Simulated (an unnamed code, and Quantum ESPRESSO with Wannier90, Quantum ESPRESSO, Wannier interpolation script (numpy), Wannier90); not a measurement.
## HgPt: Hall conductivities by two programs

Aim: run one cell of HgPt through two programs and see how far the Hall conductivities agree.

Calculated with the unnamed code, and Quantum ESPRESSO with Wannier90; PBE, plane waves, spinors with spin–orbit coupling; Wannier interpolation.

## Step 1: The structure

The structure is tetragonal, space group P4/mmm (No. 123). Conventional cell: a = 2.971 Å, b = 2.971 Å, c = 3.825 Å, α = 90.00°, β = 90.00°, γ = 90.00°. Hg has 8 Pt at 2.84 Å and 4 Hg at 2.97 Å nearest. Nearest to Pt lie 8 Hg at 2.84 Å and 4 Pt at 2.97 Å. Farther neighbours are not listed.

The cell is taken from the Crystallography Open Database. 

## Step 2: Self-consistent run, the unnamed code

Without spin–orbit coupling the spin Hall conductivity of a non-magnetic crystal vanishes, so the run uses two-component states. It also sets the energy scale for the windows of the Wannier step. A path through the zone is solved too, as a test for the model.

Input file input.yaml:

```yaml
crystal:
  lattice:
    - [2.971, 0.0, 0.0]
    - [0.0, 2.971, 0.0]
    - [0.0, 0.0, 3.825]
  atoms:
    - { symbol: Hg, position: [0.0, 0.0, 0.0] }
    - { symbol: Pt, position: [0.5, 0.5, 0.5] }
kpoints:
  mp_grid: { grid: [7, 7, 6] }
  band_path:
    path:
      - [0.0, 0.0, 0.0]
      - [0.0, 0.5, 0.0]
      - [0.5, 0.5, 0.0]
      - [0.0, 0.0, 0.0]
      - [0.0, 0.0, 0.5]
      - [0.0, 0.5, 0.5]
    npoints: 15
scf:
  occupations: { method: fermi_dirac, width: 0.05 }
  n_extra_bands: 16
  max_iter: 120
hamiltonian:
  xc: pbe
magnetization:
  noncollinear: true
  spin_orbit: true
output:
  write_bands: true
  eigenvalues: true
checkpoint:
  write: ck
```

Launch:

```console
$ dft run input.yaml --threads 2 --pin off --max-ram 6144MiB --backend cpu --events-out ev --progress --plain --runs-dir out
```

Numbers of over 12 decimals in the logs are rounded to 6 here.

Output:

```text
scf.n_extra_bands = 16 over 38 filled bands (N_el = 38.0): the run solves 54 bands
Engine: dft, aarch64-unknown-linux-gnu
Pseudopotentials: kind: paw_fr
Pseudopotential: Hg, paw_fr, valence charge 20, recommended cutoff 420 eV (normal), Hg.paw#standard-fr
Pseudopotential: Pt, paw_fr, valence charge 18, recommended cutoff 420 eV (normal), Pt.paw#standard-fr
Functional definition: PBE
[...]
k-point 0: bands = [... 34 lower, 20.1306, 20.1306, 20.9433, 20.9433, 22.6910, 22.6910, 28.2525, 28.2525, ... 12 higher]
  k-point 1: bands = [... 34 lower, 19.9620, 19.9620, 20.7668, 20.7668, 21.2076, 21.2076, 29.2749, 29.2749, ... 12 higher]
  k-point 2: bands = [... 34 lower, 19.5540, 19.5540, 19.8748, 19.8748, 20.5333, 20.5333, 31.3806, 31.3806, ... 12 higher]
  k-point 39: bands = [... 34 lower, 20.9985, 20.9985, 23.2311, 23.2311, 24.7853, 24.7853, 26.3796, 26.3796, ... 12 higher]
[key lines of the parts left out:]
SCF converged after 7 iterations
Magnetization: |M| = 0.0000 μB,  M = (+0.0000, +0.0000, +0.0000) μB
Free energy (F): -26411.572123 eV
Fermi energy:    21.594526 eV
```

It took 13 s on 2 threads of Arm Neoverse V1, shared host; peak memory 0.46 GiB.

Read from the output:

```
Fermi energy : 21.59 eV
```

The run, held to time reversal, converged; its Fermi energy lies at 21.59 eV on this program's zero.

## Step 3: Overlaps and projections

Hall sums need up to millions of k-points, far too many to solve directly. Wannier functions carry the Hamiltonian from a coarse mesh to any point. States in the frozen window are kept exactly on the mesh, and the wide outer window gives the s and p orbitals states to project on.

Trial orbitals: Hg 6s, Hg 6p, Hg 5d, Pt 6s, Pt 6p and Pt 5d (36 spinor functions). The windows are counted from the Fermi energy of the run before: outer to 37.8 eV above it, frozen to 3.0 eV.

input.yaml, the sections that differ from step 2:

```yaml
kpoints:
  mp_grid: { grid: [7, 7, 6] }
checkpoint:
  read: ck
output:
  wannier:
    kmesh: [5, 5, 4]
    projections:
      - { species: Hg, l: s, shell: 6 }
      - { species: Hg, l: p, shell: 6 }
      - { species: Hg, l: d, shell: 5 }
      - { species: Pt, l: s, shell: 6 }
      - { species: Pt, l: p, shell: 6 }
      - { species: Pt, l: d, shell: 5 }
    seedname: w
    disentanglement: { window: [10.64, 59.4], frozen_window: [10.64, 24.59] }
# crystal, scf, hamiltonian, magnetization: as in step 2
```

Output:

```text
Hg: the file doesn't list 6p, so it is added from the neutral free atom; the dataset's partial waves leave at most 1.8e-3 of an orbital's norm unspanned inside its sphere
Pt: the file doesn't list 6p, so it is added from the neutral free atom; the dataset's partial waves leave at most 1.5e-2 of an orbital's norm unspanned inside its sphere
[...]
Crystal: 2 atoms, lattice volume = 33.763 Å³
[...]
k-point 0: bands = [... 34 lower, 20.1305, 20.1305, 20.9432, 20.9432, 22.6909, 22.6909, 28.2525, 28.2525, ... 12 higher]
  k-point 1: bands = [... 34 lower, 19.9619, 19.9619, 20.7667, 20.7667, 21.2075, 21.2075, 29.2749, 29.2749, ... 12 higher]
  k-point 2: bands = [... 34 lower, 19.5539, 19.5539, 19.8747, 19.8747, 20.5332, 20.5332, 31.3806, 31.3806, ... 12 higher]
  k-point 39: bands = [... 34 lower, 20.9984, 20.9984, 23.2311, 23.2311, 24.7853, 24.7853, 26.3796, 26.3796, ... 12 higher]
[key lines of the parts left out:]
SCF converged after 3 iterations
Magnetization: |M| = 0.0000 μB,  M = (+0.0000, +0.0000, +0.0000) μB
Free energy (F): -26411.572123 eV
Fermi energy:    21.594475 eV
```

It took 41 s on 2 threads; peak memory 0.81 GiB.

The run wrote the overlaps, projections and energies for the next step.

## Step 4: Sums over the zone

Now the model is summed over the zone. Several meshes show the convergence; the finer ones use the symmetry of the state to skip equivalent points.

A script picks the subspace from the projections, lowers the spread by a short descent, and takes spin and orbital operators from the orthonormalised projections. Pairs of states closer than 0.02 eV are damped in the spin and orbital sums (the key broadening serves the optics alone). Meshes are rounded to multiples of the Wannier mesh, and the results are averaged over the point group, which imposes its zeros and equalities. The tops of the windows are set anew from the energies on the Wannier mesh. The key l_leaves_out drops the listed p shells from the orbital operator. 

Input file berry.in:

```
seed = w
model = projections
fermi_energy = 21.59453
temperature = 300
threads = 2
electrons = 22
meshes = 20 20 16  45 45 36  70 70 56
reduce_mesh = true
outer_window = 10.64 59.03
frozen_window = 10.64 24.59
subspace_iterations = 15
spread_steps = 150
start = atomic
l_leaves_out = 2 5  # p shells of the metals
broadening = 0.1
bands_file = bands.tsv
path = 0 0 0  0 0.5 0  0.5 0.5 0  0 0 0  0 0 0.5  0 0.5 0.5
check_window = 1.5
```

Launch:

```console
$ python berry.py berry.in
```

Output:

```text
Wannier interpolation of Berry-phase quantities

 bands 90, functions 36, k-points 100 (5 5 4), neighbours 6
 states in the outer window: 64 to 72; frozen: 22 to 24
 subspace: Omega_I = 27.8896 A^2 after 15 iterations; least singular value of the projections 1.04e-01; spread descent 150 steps; share on the trial orbitals 0.9897
 total spread 34.8142 A^2
   n      centre (A)                     spread (A^2)
   1    0.6743    0.0089    0.0011     1.0157
   2   -0.0108    0.6747   -0.0007     1.0138
   3   -0.0001   -0.0013    0.6823     1.0448
   4   -0.0013    0.0006    0.6828     1.0385
   5   -0.6747   -0.0091    0.0014     1.0143
   6    0.6744    0.0108    0.0014     1.0152
[...]
sums are averaged over 32 operations of the point group (16 with time reversal)
 Fermi level of the model for 22 electrons at 300 K: 21.4741 eV (-120 meV from the typed one)

 bands on the path within 1.5 eV of the Fermi level: miss against the run's own, r.m.s. 14.9 meV, largest 84 meV (542 levels)
 model ready after 30 s

 anomalous Hall conductivity at the Fermi level (S/cm)
   mesh            T = 0: yz          zx          xy    |  T: yz          zx          xy       seconds   points summed
   20   20   16          0.0         0.0         0.0  |         0.0         0.0         0.0       9.7      6400
   45   45   36          0.0         0.0         0.0  |         0.0         0.0         0.0      11.0      7500
   70   70   56          0.0         0.0         0.0  |         0.0         0.0         0.0      42.2     28800
 mesh 20 20 16: spin Hall z:xy x:yz y:zx     531.7     685.0     615.7; orbital     481.9     445.9     808.2; Nernst   0.000   0.000   0.000
 mesh 45 45 36: spin Hall z:xy x:yz y:zx     537.9     706.2     632.9; orbital     483.0     461.7     810.4; Nernst   0.000   0.000   0.000
 mesh 70 70 56: spin Hall z:xy x:yz y:zx     515.2     705.6     654.3; orbital     486.7     461.5     829.7; Nernst   0.000   0.000   0.000
 largest part removed by the averaging on the shifted mesh 20 20 16 (noise of model and mesh): ahc 9, shc 31, ohc 28

 at the Fermi level, T = 300 K: states below 22.000, density of states 0.483 /eV a cell
[...]
plasma energies xx yy zz (eV):    5.858    5.858    7.889
[...]
spin Hall conductivity ((hbar/e) S/cm); rows current, columns field
   x         0.0        0.0        0.0
             0.0        0.0      705.6
             0.0     -654.3        0.0
   y         0.0        0.0     -705.6
             0.0        0.0        0.0
           654.3        0.0        0.0
   z         0.0      515.2        0.0
          -515.2        0.0        0.0
             0.0        0.0        0.0
 orbital (atom-centred) Hall conductivity ((hbar/e) S/cm); rows current, columns field
   x         0.0        0.0        0.0
             0.0        0.0      461.5
             0.0     -829.7        0.0
   y         0.0        0.0     -461.5
             0.0        0.0        0.0
           829.7        0.0        0.0
   z         0.0      486.7        0.0
          -486.7        0.0        0.0
             0.0        0.0        0.0
[...]
done after 93 s
```

Wall time 94 s (2 threads); peak memory 0.43 GiB.

Counting electrons on the dense mesh moves the Fermi energy by -120 meV from the typed one; the mesh and smearing of the self-consistent run and the miss of the model all enter. All sums of the script use the moved value.

The model follows the run's bands within 1.5 eV of the Fermi energy to 15 meV r.m.s. and 84 meV at worst, inside the 50 and 400 meV that were set as limits.

On the meshes from coarse to fine the spin Hall component z:xy at 300 K reads 532, 538 and 515 (hbar/e) S/cm. The last step changes it by about 4 %.

T = 300 K, mesh [70, 70, 56]. Table of spin Hall conductivity by shift of the Fermi energy, zero at the neutral filling; values in (hbar/e) S/cm:

```csv
shift of the Fermi energy (eV),z:xy,x:yz,y:zx
-1.50,-34.9,1324,780
-1.35,190,1687,1231
-1.20,449,1726,1482
-1.05,601,1460,1357
-0.95,692,1316,1261
-0.80,730,1158,1106
-0.65,670,1042,951
-0.50,645,959,840
-0.35,623,873,762
-0.20,586,795,706
-0.05,534,728,663
0.00,515,706,654
0.05,511,682,634
0.20,520,628,548
0.35,494,580,511
0.50,465,540,478
0.65,434,502,464
0.80,401,467,457
0.95,367,432,429
1.05,340,407,436
1.20,320,389,422
1.35,304,376,424
1.50,291,337,417
```

## Step 5: The state with spin–orbit coupling, Quantum ESPRESSO

The second program starts from the same cell.

Input file scf.in:

```
&control
  calculation = 'scf', prefix = 'w', outdir = './tmp', pseudo_dir = './pseudo'
/
&system
  ibrav = 0, nat = 2, ntyp = 2
  ecutwfc = 71
  occupations = 'smearing', smearing = 'fd', degauss = 0.003675
  nbnd = 55
  noncolin = .true., lspinorb = .true.
/
&electrons
  conv_thr = 1e-09, mixing_beta = 0.4, mixing_mode = 'plain', electron_maxstep = 100
/
CELL_PARAMETERS angstrom
 2.97100000 0.00000000 0.00000000
 0.00000000 2.97100000 0.00000000
 0.00000000 0.00000000 3.82500000
ATOMIC_SPECIES
 Hg 1.0 Hg.upf
 Pt 1.0 Pt.upf
ATOMIC_POSITIONS crystal
 Hg 0.00000000 0.00000000 0.00000000
 Pt 0.50000000 0.50000000 0.50000000
K_POINTS automatic
 7 7 6 0 0 0
```

Launch:

```console
$ OMP_NUM_THREADS=1 mpirun -n 2 pw.x -nk 2 -in scf.in > scf.out
```

Output:

```text
[excerpt: banner, timings and solver notes left out]
Program PWSCF v.7.5 starts
     bravais-lattice index     =            0
     lattice parameter (alat)  =       5.6144  a.u.
     unit-cell volume          =     227.8418 (a.u.)^3
     number of atoms/cell      =            2
     number of atomic types    =            2
     number of electrons       =        38.00
     number of Kohn-Sham states=           55
[...]
Called by electrons:
     Called by c_bands:
     Called by *egterg:
     Called by h_psi:
     General routines
     Parallel routines
=------------------------------------------------------------------------------=
   JOB DONE.
=------------------------------------------------------------------------------=
=------------------------------------------------------------------------------=
   JOB DONE.
=------------------------------------------------------------------------------=
[key lines of the parts left out:]
!    total energy              =    -595.34131740 Ry
the Fermi energy is    21.6727 ev
convergence has been achieved in   9 iterations
```

Hardware: 2 MPI ranks.

Numbers from this step:

```
Fermi energy : 21.67 eV
```

The run, held to time reversal, converged; its Fermi energy lies at 21.67 eV on this program's zero.

## Step 6: States on the Wannier mesh

This interface needs every point of a uniform mesh, without symmetry, and many empty states for the outer window.

Input file nscf.in:

```
&control
  calculation = 'nscf', prefix = 'w', outdir = './tmp', pseudo_dir = './pseudo', verbosity = 'low'
/
&system
  ibrav = 0, nat = 2, ntyp = 2
  ecutwfc = 71
  occupations = 'smearing', smearing = 'fd', degauss = 0.003675
  nbnd = 90
  noncolin = .true., lspinorb = .true.
  nosym = .true., noinv = .true.
/
&electrons
  conv_thr = 1e-09, mixing_beta = 0.4, mixing_mode = 'plain', electron_maxstep = 100, diago_full_acc = .true.
/
CELL_PARAMETERS angstrom
 2.97100000 0.00000000 0.00000000
 0.00000000 2.97100000 0.00000000
 0.00000000 0.00000000 3.82500000
ATOMIC_SPECIES
 Hg 1.0 Hg.upf
 Pt 1.0 Pt.upf
ATOMIC_POSITIONS crystal
 Hg 0.00000000 0.00000000 0.00000000
 Pt 0.50000000 0.50000000 0.50000000
K_POINTS crystal
100
 0.0000000000 0.0000000000 0.0000000000 0.01000000
 0.0000000000 0.0000000000 0.2500000000 0.01000000
 0.0000000000 0.0000000000 0.5000000000 0.01000000
 ... (the rest of the uniform mesh)
```

Launch:

```console
$ OMP_NUM_THREADS=1 mpirun -n 2 pw.x -nk 2 -in nscf.in > nscf.out
```

Output:

```text
[excerpt: banner, timings and solver notes left out]
[banner, memory and clock lines left out]
     bravais-lattice index     =            0
     lattice parameter (alat)  =       5.6144  a.u.
     unit-cell volume          =     227.8418 (a.u.)^3
     number of atoms/cell      =            2
     number of atomic types    =            2
     number of electrons       =        38.00
     number of Kohn-Sham states=           90
     kinetic-energy cutoff     =      71.0000  Ry
     charge density cutoff     =     284.0000  Ry
[...]
Dense  grid:    18419 G-vectors     FFT dimensions: (  32,  32,  40)
     The potential is recalculated from file :
     ./tmp/w.save/charge-density
     Starting wfcs are   40 randomized atomic wfcs +   50 random wfcs
     Band Structure Calculation
     End of band structure calculation
     Number of k-points >= 100: set verbosity='high' to print the bands.
     the Fermi energy is    21.9605 ev
     (compare with:    21.6727 eV, computed in scf)
     XML data file, pseudopotentials, collected wavefunctions
```

## Step 7: Overlaps, projections and spin matrices

Overlaps between neighbouring points give spreads and the position operator; the spin matrices serve the spin current.

Input file pw2wan.in:

```
&inputpp
  outdir = './tmp', prefix = 'w', seedname = 'w'
  write_mmn = .true., write_amn = .true., write_spn = .true., spn_formatted = .true.
/
```

Launch:

```console
$ OMP_NUM_THREADS=1 mpirun -n 2 pw2wannier90.x -in pw2wan.in > pw2wannier90.out
```

Output:

```text
[excerpt: banner, timings and solver notes left out]
[banner, memory and clock lines left out]
     Reading nscf_save data
     ./tmp/w.save/
     IMPORTANT: XC functional enforced from input :
     Exchange-correlation= PBE
                           (   1   4   3   4   0   0   0)
     Any further DFT definition will be discarded
     Please, verify this is what you really want
     Reading collected, re-writing distributed wavefunctions
      Spin CASE ( non-collinear )
  Wannier mode is: standalone
  -----------------
  *** Reading nnkp
  -----------------
[...]
0.000000    0.000000    0.000000  1  1  1    1.000000
[... cut ...]
  *** Compute  A projections
  Number of local k points =      100
  AMN calculated
  ---------------
  *** Compute  M
  ---------------
  Number of local k points =      100
  MMN calculated
  ------------------
  *** Compute  Spin
  ------------------
  Number of local k points =      100
  SPIN calculated
  *** Orbital terms are not computed
  *** SHC terms are not computed
  ----------------
  *** Write bands
  ----------------
  *** Plot info is not printed
  *** Parity info is not printed
  ------------
  *** Stop pp
  ------------
     Internal routines:
     Internal routines:
```

## Step 8: Wannier90

The subspace is chosen for smoothness across the zone with the frozen states kept; with no localisation steps the functions are the projections of the trial orbitals on that subspace.

Input file w.win:

```
num_wann = 36
num_bands = 74
exclude_bands = 1-16
dis_win_max = 59.02
dis_froz_max = 24.67
dis_num_iter = 100
dis_conv_tol = 1e-7
dis_mix_ratio = 0.8
num_iter = 0
conv_tol = 1e-6
conv_window = 4
num_print_cycles = 50
guiding_centres = true
spinors = true
spn_formatted = true
write_u_matrices = true
begin projections
f=0.000000,0.000000,0.000000:s;p;d
f=0.500000,0.500000,0.500000:s;p;d
end projections
begin unit_cell_cart
ang
 2.97100000 0.00000000 0.00000000
 0.00000000 2.97100000 0.00000000
 0.00000000 0.00000000 3.82500000
end unit_cell_cart
begin atoms_frac
Hg 0.00000000 0.00000000 0.00000000
Pt 0.50000000 0.50000000 0.50000000
end atoms_frac
mp_grid = 5 5 4
begin kpoints
 0.0000000000 0.0000000000 0.0000000000
 0.0000000000 0.0000000000 0.2500000000
 0.0000000000 0.0000000000 0.5000000000
 ... (the rest of the uniform mesh)
end kpoints
```

Launch:

```console
$ OMP_NUM_THREADS=1 mpirun -n 2 wannier90.x w > wannier90.out
```

Output:

```text
[excerpt: banners, tables of k-points and intermediate centres left out]
                                    SYSTEM
                                    ------
                              Lattice Vectors (Ang)
                    a_1     2.971000   0.000000   0.000000
                    a_2     0.000000   2.971000   0.000000
                    a_3     0.000000   0.000000   3.825000
                   Unit Cell Volume:      33.76267  (Ang^3)
                        Reciprocal-Space Vectors (Ang^-1)
                    b_1     2.114839   0.000000   0.000000
[...]
 All done: wannier90 exiting
```

Wannier90's subspace iteration was stopped at its cap, which is common practice; the check of the interpolation is the first test of the model.

This step gave:

* gauge-invariant spread: 27.99 Å²
* diagonal spread: 0.001087 Å²
* off-diagonal spread: 20.19 Å²
* total spread: 48.19 Å²

Interpolated by postw90 (geninterp) along a path through the zone, the model misses the run's bands near the Fermi energy by 20 meV r.m.s. (52 meV at most).

[end of part 1 of 2]

[Logs and program files are shortened in this print: banners, set-up blocks, solver, clock and traceback lines can be left out without a mark of their own.]

[Logs are printed without paths, hosts, clocks, repeated set-up lines and the standing remarks that a program may print on its own settings, such as how far it seeks lower states.]

[Hosts, paths, dates, database ids (printed as entryN), source tags and the programs' standing remarks are cut or masked in the printed files.]

[Where a cell is said to come from a database of computed structures, the database is the Materials Project.]

[Lattice constants of own cells that a recipe calls measured were typed without a cited source.]
